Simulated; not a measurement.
# The substitutional impurity Cl_P in GaP (F-43m) at charge 0

How does the lattice of GaP (F-43m) respond to Cl_P at charge 0, and which states lie at the filling edge? The model is a cell of 54 host atoms with 1 P taken out and 1 Cl put in.

Program: an electronic-structure code. Level of theory: plane-wave PAW DFT, r2SCAN and HSE06; relaxation and single points of a defect supercell. Results are calculated unless marked as measured.

## (1) Set-up

The cell holds 54 atoms: 27 Ga, 26 P and 1 Cl. Its edges and angles: a = 11.565 Å, b = 11.565 Å, c = 11.565 Å, α = 60.0°, β = 60.0°, γ = 60.0°. It derives from GaP (space group F-43m). Nearest the centre at fractional (0.583, 0.583, 0.250): Cl26 at 0.00 Å, Ga33 at 2.36 Å, Ga45 at 2.36 Å, Ga49 at 2.36 Å, Ga51 at 2.36 Å, P8 at 3.85 Å, P20 at 3.85 Å, P10 at 3.85 Å.

Structure file:

```xyz
54
Lattice="0.0000 8.1774 8.1774 8.1774 0.0000 8.1774 8.1774 8.1774 0.0000" Properties=species:S:1:pos:R:3 pbc="T T T"
Ga    0.0000    0.0000    0.0000
P     4.0887    4.0887    4.0887
Ga    2.7258    2.7258    0.0000
P     6.8145    6.8145    4.0887
Ga    5.4517    5.4517    0.0000
P     9.5404    9.5404    4.0887
Ga    2.7258    0.0000    2.7258
P     6.8145    4.0887    6.8145
Ga    5.4516    2.7258    2.7258
P     9.5403    6.8145    6.8145
Ga    8.1774    5.4517    2.7258
P    12.2662    9.5404    6.8145
Ga    5.4517    0.0000    5.4517
P     9.5404    4.0887    9.5404
Ga    8.1774    2.7258    5.4517
P    12.2662    6.8145    9.5404
Ga   10.9033    5.4517    5.4517
P    14.9920    9.5404    9.5404
Ga    0.0000    2.7258    2.7258
P     4.0887    6.8145    6.8145
Ga    2.7258    5.4516    2.7258
P     6.8145    9.5403    6.8145
Ga    5.4517    8.1774    2.7258
P     9.5404   12.2662    6.8145
Ga    2.7258    2.7258    5.4516
Cl    6.8145    6.8145    9.5403
Ga    5.4516    5.4516    5.4516
P     9.5403    9.5403    9.5403
Ga    8.1774    8.1774    5.4516
P    12.2662   12.2662    9.5403
Ga    5.4517    2.7258    8.1774
P     9.5404    6.8145   12.2662
Ga    8.1774    5.4516    8.1774
P    12.2662    9.5403   12.2662
Ga   10.9033    8.1774    8.1774
P    14.9920   12.2662   12.2662
Ga    0.0000    5.4517    5.4517
P     4.0887    9.5404    9.5404
Ga    2.7258    8.1774    5.4517
P     6.8145   12.2662    9.5404
Ga    5.4517   10.9033    5.4517
P     9.5404   14.9920    9.5404
Ga    2.7258    5.4517    8.1774
P     6.8145    9.5404   12.2662
Ga    5.4516    8.1774    8.1774
P     9.5403   12.2662   12.2662
Ga    8.1774   10.9033    8.1774
P    12.2662   14.9920   12.2662
Ga    5.4517    5.4517   10.9033
P     9.5404    9.5404   14.9920
Ga    8.1774    8.1774   10.9033
P    12.2662   12.2662   14.9920
Ga   10.9033   10.9033   10.9033
P    14.9920   14.9920   14.9920
```

Known beforehand: the electronic dielectric constant, 10.68, and the static one, 12.72, computed on the host (DFPT, PBEsol).

The cell's shortest repeat is 11.6 Å.

## (2) Relaxing the atoms, r2SCAN

Each atom starts 0.05 Å or so off its site in a random direction: a symmetric start keeps its symmetry, and would miss off-centre moves and Jahn–Teller distortions. Forces are taken on a 2×2×2 shifted mesh.

The input, q0.relax/input.yaml:

```yaml
crystal:
  lattice:
    - [0.0, 2.7258125, 2.7258125]
    - [2.7258125, 0.0, 2.7258125]
    - [2.7258125, 2.7258125, 0.0]
  atoms:
    - { symbol: Ga, position: [0.0, 0.0, 0.0] }
    - { symbol: P, position: [0.75, 0.75, 0.75] }
  supercell: [3, 3, 3]
  defects: [{ substitution: { at: 25, symbol: Cl } }]
basis:
  ecutwfc: 500
  xc_grid: 2
hamiltonian:
  xc: r2scan
  pseudopotentials: { kind: paw, paw: { folder: soft_1 } }
kpoints:
  mp_grid: { grid: [2, 2, 2], shift: [0.5, 0.5, 0.5] }
scf:
  occupations: { method: fixed }
  max_iter: 60
output:
  forces: true
  charged_corrections:
    epsilon: 10.68
    static_epsilon: 12.72
    defect_position: [0.583333, 0.583333, 0.25]
relax:
  f_tol: 0.02
  max_steps: 60
  random_displacement: { amplitude: 0.05, seed: 7304 }
checkpoint:
  write: "../q0.relax.run"
  compress: false
  write_wavefunctions: true
  write_every: 100000
```

Run with:

```sh
> dft run input.yaml --threads 32 --pin off --max-ram 84787MiB --backend cuda --events-out ev --progress --plain --runs-dir out --max-vram 78GiB
```

Numbers of over 12 decimals in the logs are rounded to 6 here.

Output:

```text
[... repeated set-up lines and file paths are left out, and long positions are rounded to six places ...]
Engine: dft, aarch64-unknown-linux-gnu
Pseudopotentials: kind: paw
Pseudopotential: Ga, paw, valence charge 13, recommended cutoff 500 eV (meta_gga), soft_1/Ga.paw
Pseudopotential: P, paw, valence charge 5, recommended cutoff 500 eV (meta_gga), soft_1/P.paw
Pseudopotential: Cl, paw, valence charge 7, recommended cutoff 500 eV (meta_gga), soft_1/Cl.paw
Functional definition: r2SCAN
  parameter k0 = 0.174
  parameter k1 = 0.065
  parameter a1 = 4.9479
  exchange = r2scan_x(k0 = k0, k1 = k1, a1 = a1)
  correlation = r2scan_c
[...]
Crystal: 54 atoms, lattice volume = 1093.658 Å³
Basis set: ecut = 500 eV, 27725 PW (Γ), exchange–correlation on 180×180×180 points (8 copies of the dense FFT grid, shifted against one another)
Bands: 298, of which v1, the nominal top of the filled ones, is band 244 counted from 1 (243 counted from 0)
Symmetry: 1 space group operations
k-points: 4 of 8 (time reversal used)
Non-local potential: Ga, projectors of the file, l = 0: 2, l = 1: 2, l = 2: 3, l = 3: 1
Non-local potential: P, projectors of the file, l = 0: 2, l = 1: 2, l = 2: 1
Non-local potential: Cl, projectors of the file, l = 0: 2, l = 1: 2, l = 2: 1
PAW form: soft (Blöchl's): semilocal exchange-correlation on the pseudo side does not see the compensation charge
PAW frozen core: Ga, regenerated for the run's functional (the file was generated under x = pbe(κ = 0.804, μ = 0.219515), c = pbe(β = 0.066725))
PAW frozen core: P, regenerated for the run's functional (the file was generated under x = pbe(κ = 0.804, μ = 0.219515), c = pbe(β = 0.066725))
PAW frozen core: Cl, regenerated for the run's functional (the file was generated under x = pbe(κ = 0.804, μ = 0.219515), c = pbe(β = 0.066725))
PAW one-centre angular grid: Ga, 590 points (default); XC on 160 Gauss nodes
PAW one-centre angular grid: P, 302 points (default); XC on 160 Gauss nodes
PAW one-centre angular grid: Cl, 302 points (default); XC on 160 Gauss nodes
Initial density: superposition of atomic densities (chi_scale 0.1, normalization cell, long waves kept (reshape's long-wave potential 0.36 eV rms))
Initial wavefunctions: pseudopotential atomic-orbital guess
[...]
Functional: x = r2scan, c = r2scan; τ floored in thin density (d = 2e-4 eV/Å³)
SCF iter   1: F=—  HF=-123192.376564 eV  |Δ(HF+E_count)|=         —  Δρ=5.55e-2  dr2=5.81e1  dr2_τ=7.59e-1  Hψ=3705
preconditioner: auto → Resta (q_TF=auto, 2.385 Å⁻¹)  ε∞=3.9  [insulator: Δε(μ)=0.027 eV  Ē_g=14.620 eV  n_scr=258 (ndim 8)  ℏωp=24.8 eV  f_vac=0.000  ε∞_Penn≈3.9]
SCF iter   2: F=—  HF=-123183.576427 eV  |Δ(HF+E_count)|=    8.80e0  Δρ=2.85e-2  dr2=7.11e0  dr2_τ=2.65e-1  Hψ=2795
[...]
SCF iter   9: F=-123183.463717 eV  HF=-123183.463720 eV  |Δ(HF+E_count)|=   2.97e-6  Δρ=1.14e-5  dr2=3.66e-6  dr2_τ=4.54e-8  Hψ=4434
SCF 1 converged in 9 iterations: F = -123183.463717 eV  dr2 = 3.66e-6
  greatest PAW one-centre occupation: 0.994 electrons in one spin orbital (limit 2), on the Ga atom at site 44 (counted from 0), in its partial waves of l = 2
relax step   1: F+E_penalty+E_count = -123183.46371656 eV  Δ(F+E_penalty+E_count) = +0.000e0 eV  max|allowed force component| = 1.616e0 eV/Å  Δτ_max = 0.0000 Å  (9 SCF iters, dr2 threshold 1.00e-5 eV, accepted)
[... the SCF cycles and remarks between the steps are left out from here to the last step ...]
relax step   2: F+E_penalty+E_count = -123184.85824421 eV  Δ(F+E_penalty+E_count) = -1.395e0 eV  max|allowed force component| = 6.957e-1 eV/Å  Δτ_max = 0.1588 Å  (6 SCF iters, dr2 threshold 1.00e-4 eV, accepted)
relax step   3: F+E_penalty+E_count = -123185.12234767 eV  Δ(F+E_penalty+E_count) = -2.641e-1 eV  max|allowed force component| = 1.531e-1 eV/Å  Δτ_max = 0.2000 Å  (7 SCF iters, dr2 threshold 3.03e-5 eV, accepted)
relax step   4: F+E_penalty+E_count = -123185.15955429 eV  Δ(F+E_penalty+E_count) = -3.721e-2 eV  max|allowed force component| = 1.025e-1 eV/Å  Δτ_max = 0.2000 Å  (7 SCF iters, dr2 threshold 1.46e-6 eV, accepted)
relax step   5: F+E_penalty+E_count = -123185.16391096 eV  Δ(F+E_penalty+E_count) = -4.357e-3 eV  max|allowed force component| = 3.249e-2 eV/Å  Δτ_max = 0.0317 Å  (7 SCF iters, dr2 threshold 6.56e-7 eV, accepted)
[...]
SCF iter   1: F=—  HF=-123185.153945 eV  |Δ(HF+E_count)|=         —  Δρ=1.02e-3  dr2=8.73e-3  dr2_τ=9.32e-3  Hψ=2870
[...]
SCF iter   7: F=-123185.165257 eV  HF=-123185.165257 eV  |Δ(HF+E_count)|=   1.83e-7  Δρ=1.62e-6  dr2=3.18e-8  dr2_τ=9.42e-10  Hψ=4383
SCF 6 converged in 7 iterations: F = -123185.165257 eV  dr2 = 3.18e-8
[...]
relax step   6: F+E_penalty+E_count = -123185.16525723 eV  Δ(F+E_penalty+E_count) = -1.346e-3 eV  max|allowed force component| = 1.872e-2 eV/Å  Δτ_max = 0.0248 Å  (7 SCF iters, accepted)
[...]
NSCF: frozen V_eff on 4 k-points
the band table was solved once a step of the walk had ended and its energy, with any forces and stress, was formed, with the checks that follow a solve (5746 applications of the Hamiltonian). They found nothing against the state; [...]
[...]
iter 1 solved again at ethr=6.58e-12 eV; its pass at ethr=3.10e-3 eV (dr2=3.21e-8 eV) is discarded
SCF iter   1: F=—  HF=-123185.165257 eV  |Δ(HF+E_count)|=         —  Δρ=1.63e-6  dr2=3.19e-8  dr2_τ=9.42e-10  Hψ=4288
[...]
SCF iter   2: F=-123185.165257 eV  HF=-123185.165257 eV  |Δ(HF+E_count)|=   5.69e-9  Δρ=9.59e-7  dr2=1.09e-8  dr2_τ=1.47e-10  Hψ=3169
SCF 7 converged in 2 iterations: F = -123185.165257 eV  dr2 = 1.09e-8
[...]
NSCF: frozen V_eff on 4 k-points
the band table was solved once a step of the walk had ended and its energy, with any forces and stress, was formed, with the checks that follow a solve (4282 applications of the Hamiltonian). They found nothing against the state; [...]
SCF converged after 2 iterations
Free energy (F): -123185.165257 eV
Harris-Foulkes:  -123185.165257 eV  (|F-HF|=5.86e-9)
Internal energy: -123185.165257 eV  (E = F + TS)
E sigma→0 (E₀):  -123185.165257 eV
Fermi energy:    8.703517 eV
--- Per-component energies (eV) ---
  E_band       = -1855.861020
  E_kinetic    = 4947.851198
  E_local      = -45441.392456  (includes V_loc(G=0)·N_el)
  E_nonlocal   = -1597.225275
  E_hartree    = 27535.601766
  E_xc         = -3430.206874
  E_vxc        = -3386.927369  (∫ρ·V_xc dr)
  E_paw        = -69569.586349  (= ΣΔE_a)
  E_vpaw       = -11612.237174  (= ΣTr[D̂ρ^β])
  E_aug_tail   = 0.000854  (compensation charges beyond the density's cutoff)
  E_vtau       = 162.866604  (kinetic-family band-sum trace: ∫τ·v_τ [+ j·A + Jᵃ·Aᵃ] dr)
  E_ewald      = -35610.077052
  E_core_change = -20.131069  (= ΣΔE_core)
  E_smearing   = -0.000000  (= −TS)
  E_closure    = 0.000000  (closes the sum)
  Σ components = -123185.165257   (vs F -123185.165257, Δ=0.00e0)
--- Forces (eV/Å), atoms counted from 1 ---
  atom   1  Ga     0.01227626     0.01173462     0.00817366
  atom   2  P     -0.01177926    -0.00934595    -0.01380115
  [... 4 atoms left out ...]
  [... 48 more lines of this table ...]
  max |Σ_I F_I| component: 8.50e-4 eV/Å
--- Band table (eV) ---
  k-point 0: bands = ["-10.2922", "-8.3683", "-8.3607", "-8.3606", "-8.2879", "-8.2874", "-8.2851", "-8.2850", "-8.2804", "-8.2776", [... rest cut ...]
  k-point 1: bands = ["-10.2922", "-8.3681", "-8.3610", "-8.3605", "-8.2875", "-8.2857", "-8.2846", "-8.2836", "-8.2822", "-8.2797", [... rest cut ...]
--- Relaxed structure (6 steps of the walk, 6 accepted, 0 SCFs on fresh bases) ---
  F+E_penalty+E_count = -123185.16525723 eV   max|allowed force component| = 1.872e-2 eV/Å
  atoms:
    - { symbol: Ga, position: [-0.000920, 0.000393, -7.275824611389567e-5] }
    - { symbol: P, position: [0.249089, 0.250431, 0.249708] }
    [... 4 atoms left out ...]
  [... 48 more lines of this table ...]
```

It took 12 s on 1 × NVIDIA GB200 with 32 threads of Arm Neoverse V2, shared host; peak memory 3 GiB; 42 s of CPU time.

The steps of the relaxation:

| step | energy less that of the first step (eV) | largest force component (eV/Å) |
| --- | --- | --- |
| 1 | 0.0000 | 1.6157 |
| 2 | -1.3945 | 0.6957 |
| 3 | -1.6586 | 0.1530 |
| 4 | -1.6958 | 0.1025 |
| 5 | -1.7002 | 0.0325 |
| 6 | -1.7015 | 0.0187 |

The atoms that moved most (Å, from the sites as typed, ahead of the random displacement, the mean shift of all atoms taken out):

| atom | dx | dy | dz | length |
| --- | --- | --- | --- | --- |
| Ga51 | 0.160 | 0.160 | 0.160 | 0.277 |
| Ga45 | -0.140 | 0.155 | -0.140 | 0.252 |
| Ga49 | -0.140 | -0.140 | 0.155 | 0.251 |
| Ga33 | 0.155 | -0.140 | -0.140 | 0.251 |
| P14 | 0.008 | -0.012 | 0.014 | 0.020 |
| P36 | 0.014 | -0.012 | 0.008 | 0.020 |
| P10 | 0.008 | 0.014 | -0.012 | 0.020 |
| P48 | -0.012 | 0.014 | 0.007 | 0.020 |

The largest force component ends at 0.0187 eV/Å, within the tolerance of 0.02 eV/Å. The energy fell by 1.70 eV, counted from the randomly displaced start.

Neighbours of Cl26 at the end:

| atom | distance (Å) |
| --- | --- |
| Ga33 | 2.611 |
| Ga45 | 2.611 |
| Ga49 | 2.611 |
| Ga51 | 2.641 |
| P20 | 3.863 |
| P8 | 3.864 |
| P30 | 3.864 |
| P22 | 3.868 |
| P28 | 3.868 |
| P44 | 3.868 |
| P38 | 3.868 |
| P10 | 3.868 |
| P32 | 3.868 |
| P48 | 3.869 |
| P14 | 3.869 |
| P36 | 3.869 |

(Part 1 of 2 ends here.)

[Logs are printed without paths, hosts, clocks, repeated set-up lines and the standing remarks that a program may print on its own settings, such as how far it seeks lower states.]

[Hosts, paths, dates, database ids (printed as entryN), source tags and the programs' standing remarks are cut or masked in the printed files.]

[A defect's name tells the site on which it was built; relaxed atoms can leave that site.]

[For some hosts the program warned that the k-mesh of the response run may be too coarse for force constants and the static dielectric constant; such warnings are not shown here.]
